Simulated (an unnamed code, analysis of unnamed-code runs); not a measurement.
# V_Li in LiNbF6 (R-3), charge −1

One charge state (−1) of a vacancy in LiNbF6 (R-3), run in a cell of 64 host atoms with 1 Li taken out.

Calculated with the unnamed code; plane-wave PAW DFT, PBEsol; relaxation and single points of a defect supercell at fixed charge in a uniform background.

## (1) The starting structure

The cell holds 63 atoms: 7 Li, 8 Nb and 48 F. Its edges and angles: a = 11.121 Å, b = 11.121 Å, c = 11.121 Å, α = 60.0°, β = 60.0°, γ = 60.0°. It derives from LiNbF6 (space group R-3). Nearest the centre at fractional (0.250, 0.250, 0.750): F10 at 2.03 Å, F11 at 2.03 Å, F14 at 2.03 Å, F12 at 2.03 Å, F13 at 2.03 Å, F15 at 2.03 Å, Nb57 at 3.93 Å, Nb17 at 3.93 Å. The cell carries charge −1.

Coordinates:

```xyz
63
Lattice="5.5583 3.2091 9.0824 -5.5583 3.2091 9.0824 0.0000 -6.4182 9.0824" Properties=species:S:1:pos:R:3 pbc="T T T"
Li    0.0000    0.0000    6.8118
Nb    0.0000    0.0000    0.0000
F    -1.4406   -0.8177    7.9843
F     0.0121    1.6565    7.9843
F     1.4285   -0.8388    7.9843
F     1.4406    0.8177    5.6393
F    -0.0121   -1.6565    5.6393
F    -1.4285    0.8388    5.6393
Nb    0.0000   -3.2091    4.5412
F    -1.4406   -4.0268   12.5255
F     0.0121   -1.5526   12.5255
F     1.4285   -4.0478   12.5255
F     1.4406   -2.3914   10.1805
F    -0.0121   -4.8656   10.1805
F    -1.4285   -2.3703   10.1805
Li   -2.7791    1.6045   11.3530
Nb   -2.7791    1.6045    4.5412
F    -4.2198    0.7868   12.5255
F    -2.7670    3.2610   12.5255
F    -1.3507    0.7658   12.5255
F    -1.3385    2.4223   10.1805
F    -2.7913   -0.0519   10.1805
F    -4.2076    2.4433   10.1805
Li   -2.7791   -1.6045   15.8942
Nb   -2.7791   -1.6045    9.0824
F    -4.2198   -2.4223   17.0667
F    -2.7670    0.0519   17.0667
F    -1.3507   -2.4433   17.0667
F    -1.3385   -0.7868   14.7217
F    -2.7913   -3.2610   14.7217
F    -4.2076   -0.7658   14.7217
Li    2.7791    1.6045   11.3530
Nb    2.7791    1.6045    4.5412
F     1.3385    0.7868   12.5255
F     2.7913    3.2610   12.5255
F     4.2076    0.7658   12.5255
F     4.2198    2.4223   10.1805
F     2.7670   -0.0519   10.1805
F     1.3507    2.4433   10.1805
Li    2.7791   -1.6045   15.8942
Nb    2.7791   -1.6045    9.0824
F     1.3385   -2.4223   17.0667
F     2.7913    0.0519   17.0667
F     4.2076   -2.4433   17.0667
F     4.2198   -0.7868   14.7217
F     2.7670   -3.2610   14.7217
F     1.3507   -0.7658   14.7217
Li    0.0000    3.2091   15.8942
Nb    0.0000    3.2091    9.0824
F    -1.4406    2.3914   17.0667
F     0.0121    4.8656   17.0667
F     1.4285    2.3703   17.0667
F     1.4406    4.0268   14.7217
F    -0.0121    1.5526   14.7217
F    -1.4285    4.0478   14.7217
Li    0.0000    0.0000   20.4355
Nb    0.0000    0.0000   13.6236
F    -1.4406   -0.8177   21.6080
F     0.0121    1.6565   21.6080
F     1.4285   -0.8388   21.6080
F     1.4406    0.8177   19.2629
F    -0.0121   -1.6565   19.2629
F    -1.4285    0.8388   19.2629
```

Known beforehand: the electronic dielectric constant, 2.11, and the static one, 6.37, from a response run on this crystal (DFPT, PBEsol) at that run's own cell.

The cell's shortest repeat is 11.1 Å.

## (2) Relaxation, PBEsol

Random displacements of about 0.05 Å break the site symmetry at the start, so that the relaxation can reach a distorted minimum if there is one. Forces are taken at the zone centre alone. The cell holds 1 electron more than the neutral one, with a uniform background that keeps it neutral on the whole.

qm1.relax_smeared/input.yaml reads:

```yaml
crystal:
  lattice:
    - [2.77914158, 1.60453816, 4.54121163]
    - [-2.77914158, 1.60453816, 4.54121163]
    - [0.0, -3.20907626, 4.54121165]
  atoms:
    - { symbol: Li, position: [0.5, 0.5, 0.5] }
    - { symbol: Nb, position: [0.0, 0.0, 0.0] }
    - { symbol: F, position: [0.2419393, 0.76031231, 0.7559414] }
    - { symbol: F, position: [0.76031231, 0.7559414, 0.2419393] }
    - { symbol: F, position: [0.7559414, 0.2419393, 0.76031231] }
    - { symbol: F, position: [0.7580607, 0.23968769, 0.2440586] }
    - { symbol: F, position: [0.23968769, 0.2440586, 0.7580607] }
    - { symbol: F, position: [0.2440586, 0.7580607, 0.23968769] }
  supercell: [2, 2, 2]
  defects: [{ vacancy: 8 }]
total_charge: -1
basis:
  ecutwfc: 420
  xc_grid: 2
hamiltonian:
  xc: pbesol
kpoints:
  mp_grid: { grid: [1, 1, 1] }
scf:
  occupations: { method: fermi_dirac, width: 0.01 }
  max_iter: 60
output:
  forces: true
  charged_corrections: { epsilon: 2.11, static_epsilon: 6.37 }
relax:
  f_tol: 0.01
  max_steps: 80
  random_displacement: { amplitude: 0.05, seed: 838 }
checkpoint:
  write: "../qm1.relax_smeared.run"
  compress: false
  write_wavefunctions: true
  write_every: 100000
```

Launch:

```bash
dft run input.yaml --threads 4 --pin off --max-ram 7536MiB --backend cpu --events-out ev --progress --plain --runs-dir out
```

Numbers of over 12 decimals in the logs are rounded to 6 here.

Output:

```text
[... repeated set-up lines and file paths are left out, and long positions are rounded to six places ...]
Engine: dft, aarch64-unknown-linux-gnu
Pseudopotentials: kind: paw
Pseudopotential: Li, paw, valence charge 3, recommended cutoff 420 eV (normal), Li.paw
Pseudopotential: Nb, paw, valence charge 13, recommended cutoff 420 eV (normal), Nb.paw
Pseudopotential: F, paw, valence charge 7, recommended cutoff 420 eV (normal), F.paw
Functional definition: PBEsol
  exchange = pbesol_x
  correlation = pbesol_c
Crystal: 63 atoms, lattice volume = 972.017 Å³
Basis set: ecut = 420 eV, 18907 PW (Γ), exchange–correlation on 150×150×150 points (8 copies of the dense FFT grid, shifted against one another)
Bands: 294, of which v1, the nominal top of the filled ones, is band 231 counted from 1 (230 counted from 0)
Symmetry: 1 space group operations
k-points: 1
Non-local potential: Li, projectors of the file, l = 0: 3, l = 1: 2, l = 2: 1
Non-local potential: Nb, projectors of the file, l = 0: 3, l = 1: 2, l = 2: 2, l = 3: 1
Non-local potential: F, projectors of the file, l = 0: 2, l = 1: 2, l = 2: 1
PAW form: soft (Blöchl's): semilocal exchange-correlation on the pseudo side does not see the compensation charge
PAW frozen core: Nb, regenerated for the run's functional, and the local potential with it (the file was generated under x = pbe(κ = 0.804, μ = 0.219515), c = pbe(β = 0.066725))
PAW frozen core: F, regenerated for the run's functional, and the local potential with it (the file was generated under x = pbe(κ = 0.804, μ = 0.219515), c = pbe(β = 0.066725))
PAW one-centre angular grid: Li, 110 points (default); XC on 64 Gauss nodes
PAW one-centre angular grid: Nb, 590 points (default); XC on 64 Gauss nodes
PAW one-centre angular grid: F, 110 points (default); XC on 64 Gauss nodes
Initial density: superposition of atomic densities (neutral atoms scaled as one to the charged cell's electrons: chi_scale 0, normalization atom), corrected by the library's trained network
Initial wavefunctions: pseudopotential atomic-orbital guess
Functional: x = pbesol(κ = 0.804, μ = 0.123457), c = pbesol(β = 0.046)
SCF iter   1: F=—  HF=-75865.936326 eV  |F-HF|=—  |Δ(HF+E_count)|=         —  Δρ=1.83e-2  dr2=2.10e0  ethr=1.77e-3  ⟨swp⟩=5.0  Hψ=1006  notcnv=0  defer=39
preconditioner: auto → Resta (q_TF=auto, 2.410 Å⁻¹)  ε∞=3.5  [insulator: Δε(μ)=4.390 eV  Ē_g=14.722 eV  σ=0.010 eV  W_gap=1.00  n_scr=258 (ndim 8)  ℏωp=23.3 eV  f_vac=0.290  D(μ)=0.00/eV (n_scr^D=0)  ε∞_Penn≈3.5]
SCF iter   2: F=—  HF=-75865.427493 eV  |F-HF|=—  |Δ(HF+E_count)|=   5.09e-1  Δρ=4.86e-3  dr2=2.31e-1  ethr=4.54e-4  ⟨swp⟩=2.0  Hψ=491  notcnv=0  defer=53
SCF iter   3: F=—  HF=-75865.379345 eV  |F-HF|=—  |Δ(HF+E_count)|=   4.81e-2  Δρ=1.37e-3  dr2=1.75e-2  ethr=4.99e-5  ⟨swp⟩=2.0  Hψ=395  notcnv=0  defer=53
SCF iter   4: F=—  HF=-75865.376702 eV  |F-HF|=—  |Δ(HF+E_count)|=   2.64e-3  Δρ=5.69e-4  dr2=3.44e-3  ethr=3.80e-6  ⟨swp⟩=3.0  Hψ=488  notcnv=0  defer=53
SCF iter   5: F=—  HF=-75865.376321 eV  |F-HF|=—  |Δ(HF+E_count)|=   3.81e-4  Δρ=2.96e-4  dr2=8.99e-4  ethr=7.45e-7  ⟨swp⟩=2.0  Hψ=422  notcnv=0  defer=53
SCF iter   6: F=—  HF=-75865.378439 eV  |F-HF|=—  |Δ(HF+E_count)|=   2.12e-3  Δρ=1.02e-4  dr2=1.35e-4  ethr=1.94e-7  ⟨swp⟩=2.0  Hψ=441  notcnv=0  defer=53
SCF iter   7: F=—  HF=-75865.378437 eV  |F-HF|=—  |Δ(HF+E_count)|=   1.67e-6  Δρ=6.46e-5  dr2=4.09e-5  ethr=2.92e-8  ⟨swp⟩=2.0  Hψ=424  notcnv=0  defer=53
SCF iter   8: F=-75865.378437 eV  HF=-75865.378437 eV  |F-HF|=1.69e-7  |Δ(HF+E_count)|=   3.37e-7  Δρ=1.35e-5  dr2=2.32e-6  ethr=5.41e-10  ⟨swp⟩=3.0  Hψ=935  notcnv=0
SCF 1 converged in 8 iterations: F = -75865.378437 eV  dr2 = 2.32e-6
  greatest PAW one-centre occupation: 1.000 electrons in one spin orbital (limit 2), on the Li atom at site 31 (counted from 0), in its partial waves of l = 0
relax step   1: F+E_penalty+E_count = -75865.37843664 eV  Δ(F+E_penalty+E_count) = +0.000e0 eV  max|allowed force component| = 2.683e0 eV/Å  Δτ_max = 0.0000 Å  (8 SCF iters, dr2 threshold 2.50e-6 eV, accepted)
[... the SCF cycles and remarks between the steps are left out from here to the last step ...]
relax step   2: F+E_penalty+E_count = -75866.40347577 eV  Δ(F+E_penalty+E_count) = -1.025e0 eV  max|allowed force component| = 1.201e0 eV/Å  Δτ_max = 0.0790 Å  (6 SCF iters, dr2 threshold 1.00e-4 eV, accepted)
relax step   3: F+E_penalty+E_count = -75866.55055505 eV  Δ(F+E_penalty+E_count) = -1.471e-1 eV  max|allowed force component| = 1.901e-2 eV/Å  Δτ_max = 0.0673 Å  (6 SCF iters, dr2 threshold 9.01e-5 eV, accepted)
relax step   4: F+E_penalty+E_count = -75866.55056340 eV  Δ(F+E_penalty+E_count) = -8.349e-6 eV  max|allowed force component| = 2.000e-2 eV/Å  Δτ_max = 0.0000 Å  (6 SCF iters, accepted)
relax step   5: F+E_penalty+E_count = -75866.55717200 eV  Δ(F+E_penalty+E_count) = -6.609e-3 eV  max|allowed force component| = 9.604e-3 eV/Å  Δτ_max = 0.0860 Å  (8 SCF iters, accepted)
relax step   6: F+E_penalty+E_count = -75866.55796134 eV  Δ(F+E_penalty+E_count) = -7.893e-4 eV  max|allowed force component| = 9.480e-3 eV/Å  Δτ_max = 0.0099 Å  (6 SCF iters, accepted)
relax step   7: F+E_penalty+E_count = -75866.56397531 eV  Δ(F+E_penalty+E_count) = -6.014e-3 eV  max|allowed force component| = 2.535e-1 eV/Å  Δτ_max = 0.1919 Å  (9 SCF iters, accepted)
relax step   8: F+E_penalty+E_count = -75866.57134173 eV  Δ(F+E_penalty+E_count) = -7.366e-3 eV  max|allowed force component| = 1.207e-1 eV/Å  Δτ_max = 0.0370 Å  (4 SCF iters, dr2 threshold 6.26e-5 eV, accepted)
relax step   9: F+E_penalty+E_count = -75866.57914182 eV  Δ(F+E_penalty+E_count) = -7.800e-3 eV  max|allowed force component| = 6.377e-3 eV/Å  Δτ_max = 0.0652 Å  (6 SCF iters, dr2 threshold 3.30e-6 eV, accepted)
relax step  10: F+E_penalty+E_count = -75866.57914332 eV  Δ(F+E_penalty+E_count) = -1.507e-6 eV  max|allowed force component| = 6.279e-3 eV/Å  Δτ_max = 0.0000 Å  (4 SCF iters, accepted)
relax step  11: F+E_penalty+E_count = -75866.58094150 eV  Δ(F+E_penalty+E_count) = -1.798e-3 eV  max|allowed force component| = 5.829e-2 eV/Å  Δτ_max = 0.1095 Å  (8 SCF iters, accepted)
relax step  12: F+E_penalty+E_count = -75866.58260576 eV  Δ(F+E_penalty+E_count) = -1.664e-3 eV  max|allowed force component| = 1.527e-2 eV/Å  Δτ_max = 0.0371 Å  (6 SCF iters, dr2 threshold 3.29e-6 eV, accepted)
relax step  13: F+E_penalty+E_count = -75866.58306183 eV  Δ(F+E_penalty+E_count) = -4.561e-4 eV  max|allowed force component| = 1.558e-2 eV/Å  Δτ_max = 0.0144 Å  (7 SCF iters, accepted)
relax step  14: F+E_penalty+E_count = -75866.58433272 eV  Δ(F+E_penalty+E_count) = -1.271e-3 eV  max|allowed force component| = 2.571e-2 eV/Å  Δτ_max = 0.0618 Å  (8 SCF iters, accepted)
relax step  15: F+E_penalty+E_count = -75866.58501598 eV  Δ(F+E_penalty+E_count) = -6.833e-4 eV  max|allowed force component| = 5.981e-2 eV/Å  Δτ_max = 0.0807 Å  (7 SCF iters, dr2 threshold 6.61e-7 eV, accepted)
relax step  16: F+E_penalty+E_count = -75866.58687912 eV  Δ(F+E_penalty+E_count) = -1.863e-3 eV  max|allowed force component| = 4.059e-2 eV/Å  Δτ_max = 0.0238 Å  (5 SCF iters, dr2 threshold 3.58e-6 eV, accepted)
relax step  17: F+E_penalty+E_count = -75866.58884706 eV  Δ(F+E_penalty+E_count) = -1.968e-3 eV  max|allowed force component| = 2.824e-3 eV/Å  Δτ_max = 0.0352 Å  (6 SCF iters, dr2 threshold 7.59e-7 eV, accepted)
iter 1 solved again at ethr=1.15e-10 eV; its pass at ethr=3.10e-3 eV (dr2=5.32e-7 eV) is discarded
SCF iter   1: F=—  HF=-75866.588887 eV  |F-HF|=—  |Δ(HF+E_count)|=         —  Δρ=8.59e-6  dr2=5.35e-7  ethr=1.15e-10  ⟨swp⟩=2.0  Hψ=819  notcnv=0  defer=56
SCF iter   2: F=—  HF=-75866.588847 eV  |F-HF|=—  |Δ(HF+E_count)|=   3.99e-5  Δρ=4.01e-6  dr2=1.21e-7  ethr=1.15e-10  ⟨swp⟩=2.0  Hψ=469  notcnv=0  defer=56
SCF iter   3: F=-75866.588847 eV  HF=-75866.588847 eV  |F-HF|=5.54e-8  |Δ(HF+E_count)|=   2.44e-8  Δρ=1.84e-6  dr2=3.17e-8  ethr=2.16e-11  ⟨swp⟩=3.0  Hψ=752  notcnv=0
SCF 18 converged in 3 iterations: F = -75866.588847 eV  dr2 = 3.17e-8
relax step  18: F+E_penalty+E_count = -75866.58884736 eV  Δ(F+E_penalty+E_count) = -3.042e-7 eV  max|allowed force component| = 2.939e-3 eV/Å  Δτ_max = 0.0000 Å  (3 SCF iters, accepted)
NSCF: frozen V_eff on 1 k-points
the band table was solved once a step of the walk had ended and its energy, with any forces and stress, was formed, with the checks that follow a solve (1178 applications of the Hamiltonian). They found nothing against the state; [...]
SCF converged after 3 iterations
Free energy (F): -75866.588847 eV
Harris-Foulkes:  -75866.588847 eV  (|F-HF|=5.54e-8)
Internal energy: -75866.588847 eV  (E = F + TS)
E sigma→0 (E₀):  -75866.588847 eV
Fermi energy:    1.541236 eV
--- Per-component energies (eV) ---
  E_band       = -5695.073390
  E_kinetic    = 13168.181370
  E_local      = -48782.039780  (includes V_loc(G=0)·N_el)
  E_nonlocal   = 4223.442675
  E_hartree    = 18211.103180
  E_xc         = -5229.629093
  E_vxc        = -6641.530429  (∫ρ·V_xc dr)
  E_paw        = -33553.702805  (= ΣΔE_a)
  E_vpaw       = -4085.432425  (= ΣTr[D̂ρ^β])
  E_aug_tail   = 0.098402  (compensation charges beyond the density's cutoff)
  E_ewald      = -23907.589714
  E_core_change = 3.546918  (= ΣΔE_core)
  E_smearing   = -0.000000  (= −TS)
  E_closure    = -0.000000  (closes the sum)
  E_deformation_potential = -9.506664  (in the stress; not in F)
  Σ components = -75866.588847   (vs F -75866.588847, Δ=0.00e0)
--- Forces (eV/Å), atoms counted from 1 ---
  atom   1  Li     0.00004432    -0.00006288    -0.00021166
  atom   2  Nb     0.00026610    -0.00077521     0.00002171
  [... 7 atoms left out ...]
  atom  10  F     -0.00261847     0.00222746    -0.00085789
  atom  11  F     -0.00039127     0.00039966    -0.00221655
  atom  12  F     -0.00203168     0.00016950     0.00293823
  atom  13  F      0.00272149    -0.00216228     0.00062306
  atom  14  F      0.00047835    -0.00047117     0.00217171
  atom  15  F      0.00214871    -0.00017728    -0.00282312
  [... 1 atom left out ...]
  atom  17  Nb    -0.00019814     0.00072479     0.00036680
  [... 15 atoms left out ...]
  atom  33  Nb    -0.00045866    -0.00152234     0.00003936
  [... 7 atoms left out ...]
  atom  41  Nb     0.00008209    -0.00090816    -0.00011181
  [... 15 atoms left out ...]
  atom  57  Nb    -0.00028578     0.00071064     0.00012036
  [... 6 atoms left out ...]
  max |Σ_I F_I| component: 1.86e-5 eV/Å
--- Charged-cell corrections in eV (Makov–Payne, q = -1.000 e, ε = 6.370) ---
  F (periodic)     = -75866.588847  (uncorrected; the corrections below are reported, never added to it)
  E_corr1          = +0.329557  (monopole, q²α_M/2εL)
  F Makov-Payne    = -75866.259290  (F + E_corr1; no measured alignment; for a localised charge, not one spread in a band: unchecked)
  no potential alignment in this run, which stands beside a crystal: run the host's input off dft write-host-input, and read the two finished runs by dft place-levels (neither reads a slab, a wire or a sheet, whose cell leaves a vacuum)
--- Band table (eV) ---
  k-point 0: bands = ["-54.9247", "-54.9246", "-54.5039", "-54.5038", [... 286 left out ...] "12.1565", "12.1629", "12.1658", "12.2457"]
--- Relaxed structure (18 steps of the walk, 18 accepted, 0 SCFs on fresh bases) ---
  F+E_penalty+E_count = -75866.58884736 eV   max|allowed force component| = 2.939e-3 eV/Å
  atoms:
    - { symbol: Li, position: [0.249948, 0.249292, 0.250143] }
    - { symbol: Nb, position: [-0.003021, 0.001323, 0.000288] }
    [... 7 atoms left out ...]
    - { symbol: F, position: [0.118833, 0.414336, 0.853663] }
    - { symbol: F, position: [0.420441, 0.348728, 0.618406] }
    - { symbol: F, position: [0.351297, 0.110521, 0.918078] }
    - { symbol: F, position: [0.381081, 0.084243, 0.646607] }
    - { symbol: F, position: [0.079425, 0.149860, 0.881869] }
    - { symbol: F, position: [0.148578, 0.388055, 0.582189] }
    [... 1 atom left out ...]
    - { symbol: Nb, position: [-9.136169569445851e-5, 0.501612, -0.001532] }
    [... 15 atoms left out ...]
    - { symbol: Nb, position: [0.498072, -0.001577, 0.002800] }
    [... 7 atoms left out ...]
    - { symbol: Nb, position: [0.499989, -0.003043, 0.501808] }
    [... 15 atoms left out ...]
    - { symbol: Nb, position: [0.502901, 0.497255, 0.499987] }
    [... 6 atoms left out ...]
```

Elapsed: 83 s, on 4 threads of Arm Neoverse V2, shared host; peak memory 1.4 GiB; 5.3 min of CPU time.

The steps of the relaxation:

| step | energy less that of the first step (eV) | largest force component (eV/Å) |
| --- | --- | --- |
| 1 | 0.0000 | 2.6833 |
| 2 | -1.0250 | 1.2005 |
| 3 | -1.1721 | 0.0190 |
| 4 | -1.1721 | 0.0200 |
| 5 | -1.1787 | 0.0096 |
| 6 | -1.1795 | 0.0095 |
| 7 | -1.1855 | 0.2535 |
| 8 | -1.1929 | 0.1207 |
| 9 | -1.2007 | 0.0064 |
| 10 | -1.2007 | 0.0063 |
| 11 | -1.2025 | 0.0583 |
| 12 | -1.2042 | 0.0153 |
| 13 | -1.2046 | 0.0156 |
| 14 | -1.2059 | 0.0257 |
| 15 | -1.2066 | 0.0598 |
| 16 | -1.2084 | 0.0406 |
| 17 | -1.2104 | 0.0028 |
| 18 | -1.2104 | 0.0029 |

The atoms that moved most (Å, from the sites as typed, ahead of the random displacement, the mean shift of all atoms taken out):

| atom | dx | dy | dz | length |
| --- | --- | --- | --- | --- |
| F14 | -0.383 | -0.055 | -0.083 | 0.396 |
| F11 | 0.383 | 0.055 | 0.083 | 0.396 |
| F15 | 0.094 | 0.359 | -0.013 | 0.371 |
| F12 | -0.094 | -0.359 | 0.013 | 0.371 |
| F10 | -0.205 | 0.262 | 0.076 | 0.342 |
| F13 | 0.206 | -0.262 | -0.076 | 0.342 |
| F44 | 0.001 | -0.200 | -0.171 | 0.264 |
| F47 | -0.001 | 0.200 | 0.171 | 0.263 |

The largest force component ends at 0.0029 eV/Å, within the tolerance of 0.01 eV/Å. The energy fell by 1.21 eV, counted from the randomly displaced start.

The atoms nearest to the centre after the run:

| atom | distance (Å) |
| --- | --- |
| F10 | 2.134 |
| F13 | 2.145 |
| F15 | 2.149 |
| F12 | 2.151 |
| F11 | 2.154 |
| F14 | 2.165 |
| Nb17 | 3.932 |
| Nb57 | 3.932 |
| Nb25 | 3.937 |
| Nb33 | 3.938 |
| Nb41 | 3.941 |
| Nb2 | 3.945 |

(Part 1 of 2 ends here.)

[Logs are printed without paths, hosts, clocks, repeated set-up lines and the standing remarks that a program may print on its own settings, such as how far it seeks lower states.]

[Hosts, paths, dates, database ids (printed as entryN), source tags and the programs' standing remarks are cut or masked in the printed files.]

[A defect's name tells the site on which it was built; relaxed atoms can leave that site.]

[For some hosts the program warned that the k-mesh of the response run may be too coarse for force constants and the static dielectric constant; such warnings are not shown here.]
